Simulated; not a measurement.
# TaC (Fm-3m) at temperature and pressure, part 2 of 2

How does compression alter the response of TaC to heat?

DFT RPBE, scalar-relativistic, plane waves, PAW.

So far, isothermal bulk modulus at 298 K (GPa): step 7 (phonons on strained cells, pressure 2 GPa) 308.

The database entry behind the starting cell differs from later determinations by our own check (0.1 to 0.3 % short, probably kX units), so it need not match the best structure at ambient conditions.

**9. The quasi-harmonic study, pressure 10 GPa**

Thermal expansion follows from how the free energy of the vibrations (and of the electrons in a metal) changes with strain, so the program makes strained cells, their phonons and a fit in one run.

input.yaml

```yaml
crystal:
  lattice:
    - [0.0, 2.2250558144, 2.2250558144]
    - [2.2250558144, 0.0, 2.2250558144]
    - [2.2250558144, 2.2250558144, 0.0]
  atoms:
    - { symbol: Ta, position: [0.0, 0.0, 0.0] }
    - { symbol: C, position: [0.5, 0.5, 0.5] }
kpoints:
  mp_grid: { grid: [16, 16, 16] }
hamiltonian:
  xc: rpbe
scf:
  occupations: { method: methfessel_paxton, width: 0.2 }
output:
  eigenvalues: true
phonons:
  method: dfpt
  qmesh: [4, 4, 4]
  temperatures: { t_max: 1200.0, t_step: 50 }
  thermal_expansion: { pressure: 10.0 }
```

Command:

```bash
dft run input.yaml --threads 4 --pin off --max-ram 8192MiB --backend cpu --events-out ev --progress --plain --runs-dir out
```

The job ended after 21 min (4 threads of Arm Neoverse V2, shared host; peak memory 3.7 GiB).

This step gave:

```
pressure                                         : 9.958 GPa
volume expansion coefficient at 298 K            : 15.45 1e-6/K
C_P at 298 K                                     : 18.61 J/mol-atom/K
entropy at 298 K                                 : 20.73 J/mol-atom/K
isothermal bulk modulus at 298 K                 : 342.1 GPa
Grüneisen parameter at 298 K                     : 1.915
volume at 298 K                                  : 11.10 Å³/atom
principal linear expansion coefficients at 298 K : 5.149, 5.149, 5.149 1e-6/K
```

Strained cells of the study; zero-point energy where phonons were solved; the pressures are stresses at a fixed cutoff and can carry an offset from the finite basis. Expansion cells, by row:

| cell | \|a\| (Å) | \|b\| (Å) | \|c\| (Å) | V (Å³/atom) | E - E_lowest (meV/atom) | pressure, compression positive (GPa) | gap (eV) | zero-point energy (meV/atom) |
| --- | --- | --- | --- | --- | --- | --- | --- | --- |
| 1 | 3.147 | 3.147 | 3.147 | 11.02 | 9.87 | 9.949 | - | - |
| 2 | 3.172 | 3.172 | 3.172 | 11.28 | 0.151 | 1.885 | - | - |
| 3 | 3.122 | 3.122 | 3.122 | 10.76 | 33.12 | 18.84 | - | - |
| 4 | 3.147 | 3.147 | 3.147 | 11.02 | 9.816 | 9.92 | - | 71.42 |
| 5 | 3.163 | 3.163 | 3.163 | 11.18 | 2.221 | 4.782 | - | 69.65 |
| 6 | 3.171 | 3.171 | 3.171 | 11.27 | 0.267 | 2.146 | - | 68.69 |
| 7 | 3.183 | 3.183 | 3.183 | 11.4 | 0 | -1.471 | - | 67.33 |
| 8 | 3.116 | 3.116 | 3.116 | 10.69 | 41.07 | 21.18 | - | - |
| 9 | 3.131 | 3.131 | 3.131 | 10.85 | 22.71 | 15.38 | - | - |
| 10 | 3.202 | 3.202 | 3.202 | 11.6 | 5.022 | -6.573 | - | - |

Quasi-harmonic; a, b, c are the run's own cell vectors. Expansion, by row:

| T (K) | a (Å) | b (Å) | c (Å) | alpha (deg) | beta (deg) | gamma (deg) | cell volume (Å³/cell) | alpha_a (1e-6/K) | alpha_b (1e-6/K) | alpha_c (1e-6/K) | alpha_V (1e-6/K) | C_P (J/mol-atom/K) | C_V (J/mol-atom/K) | S (J/mol-atom/K) | B_T (GPa) | B_S (GPa) | Grueneisen | extrapolation | fit error (1e-6/K) |
| --- | --- | --- | --- | --- | --- | --- | --- | --- | --- | --- | --- | --- | --- | --- | --- | --- | --- | --- | --- |
| 0 | 3.152 | 3.152 | 3.152 | 60 | 60 | 60 | 22.14 | 0 | 0 | 0 | 0 | 0 | 0 | 0 | 349.1 | 349.1 | - | 0 | 0 |
| 50 | 3.152 | 3.152 | 3.152 | 60 | 60 | 60 | 22.14 | 1.21 | 1.21 | 1.21 | 3.64 | 3.929 | 3.927 | 1.398 | 348.8 | 349 | 2.153 | 0 | 0 |
| 100 | 3.152 | 3.152 | 3.152 | 60 | 60 | 60 | 22.14 | 2.74 | 2.74 | 2.74 | 8.23 | 9.17 | 9.154 | 5.994 | 347.9 | 348.5 | 2.084 | 0 | 0 |
| 150 | 3.153 | 3.153 | 3.153 | 60 | 60 | 60 | 22.16 | 3.51 | 3.51 | 3.51 | 10.54 | 12.03 | 11.99 | 10.27 | 346.7 | 347.8 | 2.032 | 0 | 0 |
| 200 | 3.153 | 3.153 | 3.153 | 60 | 60 | 60 | 22.17 | 4.16 | 4.16 | 4.16 | 12.48 | 14.61 | 14.54 | 14.09 | 345.3 | 347 | 1.978 | 0 | 0 |
| 250 | 3.154 | 3.154 | 3.154 | 60 | 60 | 60 | 22.18 | 4.71 | 4.71 | 4.71 | 14.14 | 16.86 | 16.74 | 17.6 | 343.7 | 346 | 1.939 | 0 | 0 |
| 298.1 | 3.155 | 3.155 | 3.155 | 60 | 60 | 60 | 22.2 | 5.15 | 5.15 | 5.15 | 15.45 | 18.61 | 18.45 | 20.73 | 342.1 | 345.1 | 1.915 | 0 | 0 |
| 300 | 3.155 | 3.155 | 3.155 | 60 | 60 | 60 | 22.2 | 5.16 | 5.16 | 5.16 | 15.49 | 18.67 | 18.5 | 20.84 | 342 | 345 | 1.914 | 0 | 0 |
| 350 | 3.156 | 3.156 | 3.156 | 60 | 60 | 60 | 22.22 | 5.52 | 5.52 | 5.52 | 16.56 | 20.08 | 19.86 | 23.83 | 340.2 | 343.9 | 1.898 | 0 | 0.01 |
| 400 | 3.156 | 3.156 | 3.156 | 60 | 60 | 60 | 22.24 | 5.8 | 5.8 | 5.8 | 17.41 | 21.18 | 20.9 | 26.59 | 338.4 | 342.8 | 1.888 | 0 | 0.01 |
| 450 | 3.157 | 3.157 | 3.157 | 60 | 60 | 60 | 22.26 | 6.04 | 6.04 | 6.04 | 18.11 | 22.04 | 21.71 | 29.13 | 336.5 | 341.6 | 1.881 | 0 | 0.01 |
| 500 | 3.158 | 3.158 | 3.158 | 60 | 60 | 60 | 22.28 | 6.23 | 6.23 | 6.23 | 18.69 | 22.73 | 22.34 | 31.49 | 334.6 | 340.4 | 1.878 | 0 | 0.01 |
| 550 | 3.159 | 3.159 | 3.159 | 60 | 60 | 60 | 22.3 | 6.39 | 6.39 | 6.39 | 19.18 | 23.29 | 22.84 | 33.69 | 332.6 | 339.2 | 1.876 | 0 | 0.01 |
| 600 | 3.16 | 3.16 | 3.16 | 60 | 60 | 60 | 22.32 | 6.54 | 6.54 | 6.54 | 19.62 | 23.76 | 23.24 | 35.73 | 330.6 | 337.9 | 1.875 | 0 | 0.01 |
| 650 | 3.161 | 3.161 | 3.161 | 60 | 60 | 60 | 22.34 | 6.67 | 6.67 | 6.67 | 20 | 24.15 | 23.58 | 37.65 | 328.6 | 336.6 | 1.876 | 0 | 0.01 |
| 700 | 3.162 | 3.162 | 3.162 | 60 | 60 | 60 | 22.36 | 6.79 | 6.79 | 6.79 | 20.36 | 24.5 | 23.86 | 39.45 | 326.6 | 335.3 | 1.877 | 0 | 0.01 |
| 750 | 3.164 | 3.164 | 3.164 | 60 | 60 | 60 | 22.39 | 6.9 | 6.9 | 6.9 | 20.69 | 24.8 | 24.09 | 41.15 | 324.5 | 333.9 | 1.878 | 0 | 0.01 |
| 800 | 3.165 | 3.165 | 3.165 | 60 | 60 | 60 | 22.41 | 7 | 7 | 7 | 21 | 25.07 | 24.3 | 42.76 | 322.4 | 332.6 | 1.88 | 0 | 0.01 |
| 850 | 3.166 | 3.166 | 3.166 | 60 | 60 | 60 | 22.43 | 7.1 | 7.1 | 7.1 | 21.3 | 25.31 | 24.47 | 44.29 | 320.3 | 331.2 | 1.883 | 0 | 0.01 |
| 900 | 3.167 | 3.167 | 3.167 | 60 | 60 | 60 | 22.46 | 7.2 | 7.2 | 7.2 | 21.59 | 25.53 | 24.63 | 45.74 | 318.1 | 329.8 | 1.886 | 0 | 0.01 |
| 950 | 3.168 | 3.168 | 3.168 | 60 | 60 | 60 | 22.48 | 7.29 | 7.29 | 7.29 | 21.87 | 25.74 | 24.77 | 47.13 | 316 | 328.4 | 1.889 | 0 | 0.01 |
| 1000 | 3.169 | 3.169 | 3.169 | 60 | 60 | 60 | 22.51 | 7.38 | 7.38 | 7.38 | 22.15 | 25.94 | 24.89 | 48.45 | 313.8 | 326.9 | 1.892 | 0 | 0.01 |
| 1050 | 3.17 | 3.17 | 3.17 | 60 | 60 | 60 | 22.53 | 7.48 | 7.48 | 7.48 | 22.43 | 26.12 | 25.01 | 49.73 | 311.6 | 325.5 | 1.896 | 0 | 0.01 |
| 1100 | 3.172 | 3.172 | 3.172 | 60 | 60 | 60 | 22.56 | 7.57 | 7.57 | 7.57 | 22.7 | 26.3 | 25.11 | 50.94 | 309.3 | 324 | 1.899 | 0 | 0.01 |
| 1150 | 3.173 | 3.173 | 3.173 | 60 | 60 | 60 | 22.58 | 7.66 | 7.66 | 7.66 | 22.98 | 26.48 | 25.21 | 52.12 | 307.1 | 322.5 | 1.903 | 0 | 0.01 |
| 1200 | 3.174 | 3.174 | 3.174 | 60 | 60 | 60 | 22.61 | 7.75 | 7.75 | 7.75 | 23.26 | 26.65 | 25.3 | 53.25 | 304.8 | 321 | 1.907 | 0 | 0.02 |

Table of expansion coefficient by temperature; values in 1e-6/K:

| temperature (K) | volume | principal 1 |
| --- | --- | --- |
| 0 | 0 | 0 |
| 50 | 3.64 | 1.21 |
| 100 | 8.23 | 2.74 |
| 150 | 10.5 | 3.51 |
| 200 | 12.5 | 4.16 |
| 250 | 14.1 | 4.71 |
| 298 | 15.4 | 5.15 |
| 300 | 15.5 | 5.16 |
| 350 | 16.6 | 5.52 |
| 400 | 17.4 | 5.8 |
| 450 | 18.1 | 6.04 |
| 500 | 18.7 | 6.23 |
| 550 | 19.2 | 6.39 |
| 600 | 19.6 | 6.54 |
| 650 | 20 | 6.67 |
| 700 | 20.4 | 6.79 |
| 750 | 20.7 | 6.9 |
| 800 | 21 | 7 |
| 850 | 21.3 | 7.1 |
| 900 | 21.6 | 7.2 |
| 950 | 21.9 | 7.29 |
| 1000 | 22.1 | 7.38 |
| 1050 | 22.4 | 7.48 |
| 1100 | 22.7 | 7.57 |
| 1150 | 23.0 | 7.66 |
| 1200 | 23.3 | 7.75 |

Changing the pressure (2 → 10 GPa) takes the volume expansion at 298 K from 18.3 to 15.4 × 10⁻⁶/K and B_T from 308 to 342 GPa.

**10. Outcome**

```yaml
settings_of_these_figures: RPBE, 487.2 eV, k 16×16×16, q 4×4×4, 2 GPa
volume_expansion_coefficient_at_298_k: 18.27 1e-6/K
c_p_at_298_k: 19.03 J/mol-atom/K
entropy_at_298_k: 21.64 J/mol-atom/K
isothermal_bulk_modulus_at_298_k: 307.7 GPa
grueneisen_parameter_at_298_k: 2.047
volume_at_298_k: 11.38 Å³/atom
principal_linear_expansion_coefficients_at_298_k: 6.092, 6.092, 6.092 1e-6/K
```

Near room temperature and at 2 GPa TaC expands by 18.3 × 10⁻⁶/K in volume by RPBE, with C_P = 19.0 J/(mol K) per mole of atoms and B_T = 308 GPa. C_P at room temperature is 76 % of the classical 3R an atom, so the stiffest modes are still partly frozen out. In this metal the study includes the electrons' free energy, which adds a term that grows with temperature, so the heat capacities need not level off at 3R. Going from 2 to 10 GPa changes the volume expansion at 298 K from 18.3 to 15.4 × 10⁻⁶/K; since α = γC_V/(B V), it follows the bulk modulus (308 → 342 GPa) and the Grüneisen parameter (2.0 → 1.9). The PAW files were made for PBE and are used here under another functional, for which the program regenerates the frozen cores.

[Logs are printed without paths, hosts, clocks, repeated set-up lines and the standing remarks that a program may print on its own settings, such as how far it seeks lower states.]

[Hosts, paths, dates, database ids (printed as entryN), source tags and the programs' standing remarks are cut or masked in the printed files.]

[A step with changed settings may run another functional than the one named; its input shows which.]
